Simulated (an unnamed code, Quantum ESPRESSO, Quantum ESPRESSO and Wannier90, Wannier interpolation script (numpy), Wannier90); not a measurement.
# Spin Hall response of TaN

Aim: the intrinsic spin Hall conductivity of TaN and its change with filling.

Main program and level: Quantum ESPRESSO and Wannier90; PBE, plane waves, spinors with spin–orbit coupling; Wannier interpolation.

## Step 1: Starting point

The structure is hexagonal, space group P-6m2 (No. 187). Conventional cell: a = 2.938 Å, b = 2.938 Å, c = 2.883 Å, α = 90.00°, β = 90.00°, γ = 120.00°. Nearest to Ta lie 6 N at 2.23 Å. Nearest to N lie 6 Ta at 2.23 Å. Farther neighbours and most contacts between anions are not listed.

The cell is taken from the Crystallography Open Database. 

## Step 2: The state with spin–orbit coupling

A spin Hall current needs spin–orbit coupling here, so the states are spinors from the start. The run fixes the density and the energy scale for the windows of the Wannier step.

scf.in

```
&control
  calculation = 'scf', prefix = 'w', outdir = './tmp', pseudo_dir = './pseudo'
/
&system
  ibrav = 0, nat = 2, ntyp = 2
  ecutwfc = 71
  occupations = 'smearing', smearing = 'mv', degauss = 0.009996
  nbnd = 31
  noncolin = .true., lspinorb = .true.
/
&electrons
  conv_thr = 1e-09, mixing_beta = 0.7, mixing_mode = 'plain', electron_maxstep = 100
/
CELL_PARAMETERS angstrom
 2.93800000 0.00000000 0.00000000
 -1.46900000 2.54438264 0.00000000
 0.00000000 0.00000000 2.88300000
ATOMIC_SPECIES
 Ta 1.0 Ta.upf
 N 1.0 N.upf
ATOMIC_POSITIONS crystal
 Ta 0.33333333 0.66666667 0.50000000
 N 0.00000000 0.00000000 0.00000000
K_POINTS automatic
 8 8 7 0 0 0
```

Launch:

```bash
> OMP_NUM_THREADS=1 mpirun -n 2 pw.x -nk 2 -in scf.in > scf.out
```

Log:

```text
[excerpt: banner, timings and solver notes left out]
Program PWSCF v.7.5 starts
     bravais-lattice index     =            0
     lattice parameter (alat)  =       5.5520  a.u.
     unit-cell volume          =     145.4372 (a.u.)^3
     number of atoms/cell      =            2
     number of atomic types    =            2
     number of electrons       =        18.00
     number of Kohn-Sham states=           31
     kinetic-energy cutoff     =      71.0000  Ry
     charge density cutoff     =     284.0000  Ry
     scf convergence threshold =      1.0E-09
     mixing beta               =       0.7000
     number of iterations used =            8  plain     mixing
     Exchange-correlation= PBE
                           (   1   4   3   4   0   0   0)
     Non magnetic calculation with spin-orbit
     celldm(1)=   5.552015  celldm(2)=   0.000000  celldm(3)=   0.000000
     celldm(4)=   0.000000  celldm(5)=   0.000000  celldm(6)=   0.000000
     crystal axes: (cart. coord. in units of alat)
               a(1) = (   1.000000   0.000000   0.000000 )
               a(2) = (  -0.500000   0.866025   0.000000 )
               a(3) = (   0.000000   0.000000   0.981280 )
     reciprocal axes: (cart. coord. in units 2 pi/alat)
               b(1) = (  1.000000  0.577350 -0.000000 )
               b(2) = (  0.000000  1.154701  0.000000 )
               b(3) = (  0.000000 -0.000000  1.019077 )
     PseudoPot. # 1 for Ta read from file:
     ./pseudo/Ta.upf
     Pseudo is Norm-conserving + core correction, Zval = 13.0
     Generated using ONCVPSP code by D. R. Hamann
     PseudoPot. # 2 for N  read from file:
     ./pseudo/N.upf
     Pseudo is Norm-conserving + core correction, Zval =  5.0
     Generated using ONCVPSP code by D. R. Hamann
     atomic species   valence    mass     pseudopotential
     Ta               13.00     1.00000     Ta( 1.00)
     N                 5.00     1.00000     N ( 1.00)
     12 Sym. Ops. (no inversion) found
   Cartesian axes
     site n.     atom                  positions (alat units)
         1        Ta     tau(   1) = (  -0.0000000   0.5773503   0.4906399  )
         2        N      tau(   2) = (   0.0000000   0.0000000   0.0000000  )
     number of k points=    40  Marzari-Vanderbilt smearing, width (Ry)=  0.0100
                       cart. coord. in units 2pi/alat
        k(    1) = (   0.0000000   0.0000000   0.0000000), wk =   0.0022321
        k(    2) = (   0.0000000   0.0000000   0.1455825), wk =   0.0044643
[... cut ...]
    18.9908  19.1280  23.9701  24.2738  24.7344  24.9480  26.0019  26.0710
    27.0511  27.2718  30.2559  30.3652  31.3756  32.0006  33.6576
          k = 0.2500 0.5774 0.0000 (  1460 PWs)   bands (ev):
   -48.1204 -48.1204 -21.1269 -21.0995 -12.8915 -12.7604 -12.2804 -12.2396
     4.7424   5.1195  12.3757  12.4205  14.3938  14.9005  14.9005  14.9623
    19.4277  19.6235  21.2136  21.4755  22.1026  22.1217  22.9436  23.2813
    27.3104  27.6045  31.9636  32.1634  32.4537  32.6874  35.4041
          k = 0.2500 0.5774 0.1456 (  1461 PWs)   bands (ev):
   -48.1113 -48.1113 -21.1457 -21.1199 -12.8566 -12.7384 -12.3886 -12.3552
     4.6763   4.9920  12.7265  12.8852  14.0705  14.2611  14.6590  14.7156
    19.2037  19.3138  22.0616  22.2730  22.9502  23.0244  23.6422  23.9716
    26.7852  27.0209  31.5588  31.6132  32.4066  32.7146  35.1078
          k = 0.2500 0.5774 0.2912 (  1465 PWs)   bands (ev):
   -48.0908 -48.0908 -21.1901 -21.1679 -12.7995 -12.7474 -12.5767 -12.5565
     4.5141   4.6795  12.5869  12.7343  13.7603  14.0100  14.7340  14.9106
    19.3330  19.4605  23.3507  23.4886  24.4045  24.5420  25.3721  25.4566
    26.2567  26.4986  30.1896  30.2201  32.2788  32.4890  34.4541
          k = 0.2500 0.5774 0.4367 (  1464 PWs)   bands (ev):
   -48.0743 -48.0743 -21.2279 -21.2083 -12.8777 -12.8626 -12.6280 -12.5539
     4.3721   4.4081  12.0986  12.1646  13.2372  13.6773  15.8241  15.9520
    19.5510  19.6479  24.2242  24.6611  25.0207  25.2261  26.2368  26.8093
    27.2231  27.4952  29.5838  29.6200  31.3556  32.0398  33.0287
     the Fermi energy is    20.2896 ev
!    total energy              =    -151.38244986 Ry
     estimated scf accuracy    <          3.2E-10 Ry
     smearing contrib. (-TS)   =      -0.00003452 Ry
     internal energy E=F+TS    =    -151.38241534 Ry
     The total energy is F=E-TS. E is the sum of the following terms:
     one-electron contribution =      -7.99798958 Ry
     hartree contribution      =      15.58532409 Ry
     xc contribution           =     -35.93131976 Ry
     ewald contribution        =    -123.03843009 Ry
     convergence has been achieved in   8 iterations
     XML data file, charge density, pseudopotentials, collected wavefunctions
     Called by init_run:
     Called by electrons:
     Called by c_bands:
     Called by *egterg:
     Called by h_psi:
                                        0.00s GPU  (     639 calls)
     General routines
     Parallel routines
=------------------------------------------------------------------------------=
   JOB DONE.
=------------------------------------------------------------------------------=
=------------------------------------------------------------------------------=
   JOB DONE.
=------------------------------------------------------------------------------=
```

Wall time 20 s (2 MPI ranks of Arm Neoverse V2, shared host); 40 s of CPU time.

Read from the output:

| Quantity | Value |
| --- | --- |
| Fermi energy | 20.29 eV |

The run, held to time reversal, converged; its Fermi energy lies at 20.29 eV on this program's zero.

## Step 3: States along a path

A path that lies mostly off the mesh serves as the test of the interpolation.

bands.in

```
&control
  calculation = 'bands', prefix = 'w', outdir = './tmp', pseudo_dir = './pseudo', verbosity = 'low'
/
&system
  ibrav = 0, nat = 2, ntyp = 2
  ecutwfc = 71
  occupations = 'smearing', smearing = 'mv', degauss = 0.009996
  nbnd = 31
  noncolin = .true., lspinorb = .true.
/
&electrons
  conv_thr = 1e-09, mixing_beta = 0.7, mixing_mode = 'plain', electron_maxstep = 100, diago_full_acc = .true.
/
CELL_PARAMETERS angstrom
 2.93800000 0.00000000 0.00000000
 -1.46900000 2.54438264 0.00000000
 0.00000000 0.00000000 2.88300000
ATOMIC_SPECIES
 Ta 1.0 Ta.upf
 N 1.0 N.upf
ATOMIC_POSITIONS crystal
 Ta 0.33333333 0.66666667 0.50000000
 N 0.00000000 0.00000000 0.00000000
K_POINTS crystal_b
6
 0.00000000 0.00000000 0.00000000 10
 0.50000000 -0.00000000 0.00000000 10
 0.33333333 0.33333333 0.00000000 10
 0.00000000 0.00000000 0.00000000 10
 0.00000000 0.00000000 0.50000000 10
 0.50000000 -0.00000000 0.50000000 10
```

Launch:

```bash
> OMP_NUM_THREADS=1 mpirun -n 2 pw.x -nk 2 -in bands.in > bands.out
```

Log:

```text
[excerpt: banner, timings and solver notes left out]
[banner, memory and clock lines left out]
     bravais-lattice index     =            0
     lattice parameter (alat)  =       5.5520  a.u.
     unit-cell volume          =     145.4372 (a.u.)^3
     number of atoms/cell      =            2
     number of atomic types    =            2
     number of electrons       =        18.00
     number of Kohn-Sham states=           31
     kinetic-energy cutoff     =      71.0000  Ry
     charge density cutoff     =     284.0000  Ry
     Exchange-correlation= PBE
[...]
19.5661  19.5661  24.1287  24.1287  25.2553  25.2553  26.0889  26.0889
    27.1892  27.1892  30.3889  30.3889  32.2822  32.2822  33.7859
          k = 0.5000 0.2887 0.5095 (  1452 PWs)   bands (ev):
   -48.0799 -48.0799 -21.2088 -21.2088 -13.0010 -13.0010 -12.3837 -12.3837
     4.3096   4.3096  12.7430  12.7430  13.9053  13.9053  14.4101  14.4101
    19.7008  19.7008  24.1948  24.1948  25.4916  25.4916  26.1941  26.1941
    27.2773  27.2773  30.2710  30.2710  32.2209  32.2209  33.5465
     XML data file, pseudopotentials, collected wavefunctions
                                        0.00s GPU  (    1078 calls)
                                        0.00s GPU  (    1078 calls)
```

Wall time 20 s (2 MPI ranks).

## Step 4: States on the Wannier mesh

This interface needs every point of a uniform mesh, without symmetry, and many empty states for the outer window.

nscf.in

```
&control
  calculation = 'nscf', prefix = 'w', outdir = './tmp', pseudo_dir = './pseudo', verbosity = 'low'
/
&system
  ibrav = 0, nat = 2, ntyp = 2
  ecutwfc = 71
  occupations = 'smearing', smearing = 'mv', degauss = 0.009996
  nbnd = 40
  noncolin = .true., lspinorb = .true.
  nosym = .true., noinv = .true.
/
&electrons
  conv_thr = 1e-09, mixing_beta = 0.7, mixing_mode = 'plain', electron_maxstep = 100, diago_full_acc = .true.
/
CELL_PARAMETERS angstrom
 2.93800000 0.00000000 0.00000000
 -1.46900000 2.54438264 0.00000000
 0.00000000 0.00000000 2.88300000
ATOMIC_SPECIES
 Ta 1.0 Ta.upf
 N 1.0 N.upf
ATOMIC_POSITIONS crystal
 Ta 0.33333333 0.66666667 0.50000000
 N 0.00000000 0.00000000 0.00000000
K_POINTS crystal
125
 0.0000000000 0.0000000000 0.0000000000 0.00800000
 0.0000000000 0.0000000000 0.2000000000 0.00800000
 0.0000000000 0.0000000000 0.4000000000 0.00800000
 ... (the rest of the uniform mesh)
```

Launch:

```bash
> OMP_NUM_THREADS=1 mpirun -n 2 pw.x -nk 2 -in nscf.in > nscf.out
```

Log:

```text
[excerpt: banner, timings and solver notes left out]
[banner, memory and clock lines left out]
     bravais-lattice index     =            0
     lattice parameter (alat)  =       5.5520  a.u.
     unit-cell volume          =     145.4372 (a.u.)^3
     number of atoms/cell      =            2
     number of atomic types    =            2
     number of electrons       =        18.00
     number of Kohn-Sham states=           40
     kinetic-energy cutoff     =      71.0000  Ry
     charge density cutoff     =     284.0000  Ry
[...]
Dense  grid:    11699 G-vectors     FFT dimensions: (  30,  30,  30)
     The potential is recalculated from file :
     ./tmp/w.save/charge-density
     Starting wfcs are   28 randomized atomic wfcs +   12 random wfcs
     Band Structure Calculation
     End of band structure calculation
     Number of k-points >= 100: set verbosity='high' to print the bands.
     the Fermi energy is    20.1773 ev
     (compare with:    20.2896 eV, computed in scf)
     XML data file, pseudopotentials, collected wavefunctions
                                        0.00s GPU  (    2393 calls)
                                        0.00s GPU  (    2393 calls)
```

It took 68 s on 2 MPI ranks.

## Step 5: The interface to Wannier90

Overlaps between neighbouring points give spreads and the position operator; the spin matrices serve the spin current.

pw2wan.in

```
&inputpp
  outdir = './tmp', prefix = 'w', seedname = 'w'
  write_mmn = .true., write_amn = .true., write_spn = .true., spn_formatted = .true.
/
```

Launch:

```bash
> OMP_NUM_THREADS=1 mpirun -n 2 pw2wannier90.x -in pw2wan.in > pw2wannier90.out
```

Log:

```text
[excerpt: banner, timings and solver notes left out]
[banner, memory and clock lines left out]
     Reading nscf_save data
     ./tmp/w.save/
     IMPORTANT: XC functional enforced from input :
     Exchange-correlation= PBE
                           (   1   4   3   4   0   0   0)
     Any further DFT definition will be discarded
     Please, verify this is what you really want
     Reading collected, re-writing distributed wavefunctions
      Spin CASE ( non-collinear )
  Wannier mode is: standalone
  -----------------
  *** Reading nnkp
  -----------------
[...]
-0.000005    0.577353    0.490640  2  1  1    1.000000
[... cut ...]
  *** Compute  A projections
  Number of local k points =      125
  AMN calculated
  ---------------
  *** Compute  M
  ---------------
  Number of local k points =      125
  MMN calculated
  ------------------
  *** Compute  Spin
  ------------------
  Number of local k points =      125
  SPIN calculated
  *** Orbital terms are not computed
  *** SHC terms are not computed
  ----------------
  *** Write bands
  ----------------
  *** Plot info is not printed
  *** Parity info is not printed
  ------------
  *** Stop pp
  ------------
     Internal routines:
     Internal routines:
```

Run time: 22 s. Hardware: 2 MPI ranks; 44 s of CPU time.

## Step 6: Wannier90

Wannier90 first disentangles the subspace, then fixes the gauge.

w.win

```
num_wann = 20
num_bands = 32
exclude_bands = 1-8
dis_win_max = 42.86
dis_froz_max = 23.29
dis_num_iter = 200
dis_conv_tol = 1e-7
dis_mix_ratio = 0.8
num_iter = 200
conv_tol = 1e-6
conv_window = 4
num_print_cycles = 50
guiding_centres = true
spinors = true
spn_formatted = true
write_u_matrices = true
begin projections
f=0.333333,0.666667,0.500000:s;d
f=0.000000,0.000000,0.000000:s;p
end projections
begin unit_cell_cart
ang
 2.93800000 0.00000000 0.00000000
 -1.46900000 2.54438264 0.00000000
 0.00000000 0.00000000 2.88300000
end unit_cell_cart
begin atoms_frac
Ta 0.33333333 0.66666667 0.50000000
N 0.00000000 0.00000000 0.00000000
end atoms_frac
mp_grid = 5 5 5
begin kpoints
 0.0000000000 0.0000000000 0.0000000000
 0.0000000000 0.0000000000 0.2000000000
 0.0000000000 0.0000000000 0.4000000000
 ... (the rest of the uniform mesh)
end kpoints
```

Launch:

```bash
> OMP_NUM_THREADS=1 mpirun -n 2 wannier90.x w > wannier90.out
```

Log:

```text
[excerpt: banners, tables of k-points and intermediate centres left out]
                                    SYSTEM
                                    ------
                              Lattice Vectors (Ang)
                    a_1     2.938000   0.000000   0.000000
                    a_2    -1.469000   2.544383   0.000000
                    a_3     0.000000   0.000000   2.883000
                   Unit Cell Volume:      21.55157  (Ang^3)
                        Reciprocal-Space Vectors (Ang^-1)
                    b_1     2.138593   1.234717  -0.000000
                    b_2     0.000000   2.469434   0.000000
                    b_3     0.000000  -0.000000   2.179391
 *----------------------------------------------------------------------------*
 |   Site       Fractional Coordinate          Cartesian Coordinate (Ang)     |
 +----------------------------------------------------------------------------+
 | ta   1   0.33333   0.66667   0.50000   |   -0.00000   1.69626   1.44150    |
 | n    1   0.00000   0.00000   0.00000   |    0.00000   0.00000   0.00000    |
 *----------------------------------------------------------------------------*
                                ------------
                                K-POINT GRID
[... cut ...]
  WF centre and spread    2  ( -1.336188,  2.443885,  1.441496 )     1.91412459
  WF centre and spread    3  (  0.005333,  1.691819,  1.441900 )     1.27756570
  WF centre and spread    4  (  0.005640,  1.691778,  1.441437 )     1.27822627
  WF centre and spread    5  ( -0.007354,  1.641172,  1.443621 )     1.11585935
  WF centre and spread    6  ( -0.007377,  1.641189,  1.441502 )     1.11587012
  WF centre and spread    7  (  0.003351,  1.754748,  1.441497 )     1.11482491
  WF centre and spread    8  (  0.003369,  1.754754,  1.441501 )     1.11483249
  WF centre and spread    9  (  0.017544,  1.942943,  1.441528 )     1.52161620
  WF centre and spread   10  (  0.021411,  1.940996,  1.441493 )     1.52005217
  WF centre and spread   11  ( -0.103727,  1.525692,  1.439456 )     1.49072608
  WF centre and spread   12  ( -0.109061,  1.526244,  1.441491 )     1.49191823
  WF centre and spread   13  (  0.312979, -0.198305, -0.073238 )     0.64497124
  WF centre and spread   14  (  0.336613, -0.216888,  0.017618 )     0.61992091
  WF centre and spread   15  ( -0.029589,  0.017156,  0.312354 )     0.56029199
  WF centre and spread   16  ( -0.006249,  0.003571, -0.062460 )     0.65302608
  WF centre and spread   17  ( -0.316042, -0.174003, -0.120413 )     0.65041775
  WF centre and spread   18  ( -0.361980, -0.187696,  0.022237 )     0.63189769
  WF centre and spread   19  (  0.022676,  0.361217, -0.117944 )     0.65017039
  WF centre and spread   20  (  0.020588,  0.407669,  0.021886 )     0.63085426
  Sum of centres and spreads ( -2.865775, 22.010628, 17.298475 )    21.91090872
         Spreads (Ang^2)       Omega I      =    18.093612806
        ================       Omega D      =     0.357328457
                               Omega OD     =     3.459967403
    Final Spread (Ang^2)       Omega Total  =    21.910908665
 Writing checkpoint file w.chk... done
 *---------------------------------------------------------------------------*
 |                               PLOTTING                                    |
 *---------------------------------------------------------------------------*
 *===========================================================================*
 *===========================================================================*
 All done: wannier90 exiting
```

Hardware: 2 MPI ranks.

Wannier90's subspace iteration was stopped at its cap, which is common practice; the check of the interpolation is the first test of the model.

Read from the output:

```
gauge-invariant spread : 18.09 Å²
diagonal spread        : 0.3573 Å²
off-diagonal spread    : 3.460 Å²
total spread           : 21.91 Å²
```

(Continued in part 2 of 2.)

[Logs and program files are shortened in this print: banners, set-up blocks, solver, clock and traceback lines can be left out without a mark of their own.]

[Logs are printed without paths, hosts, clocks, repeated set-up lines and the standing remarks that a program may print on its own settings, such as how far it seeks lower states.]

[Hosts, paths, dates, database ids (printed as entryN), source tags and the programs' standing remarks are cut or masked in the printed files.]

[Where a cell is said to come from a database of computed structures, the database is the Materials Project.]

[Lattice constants of own cells that a recipe calls measured were typed without a cited source.]
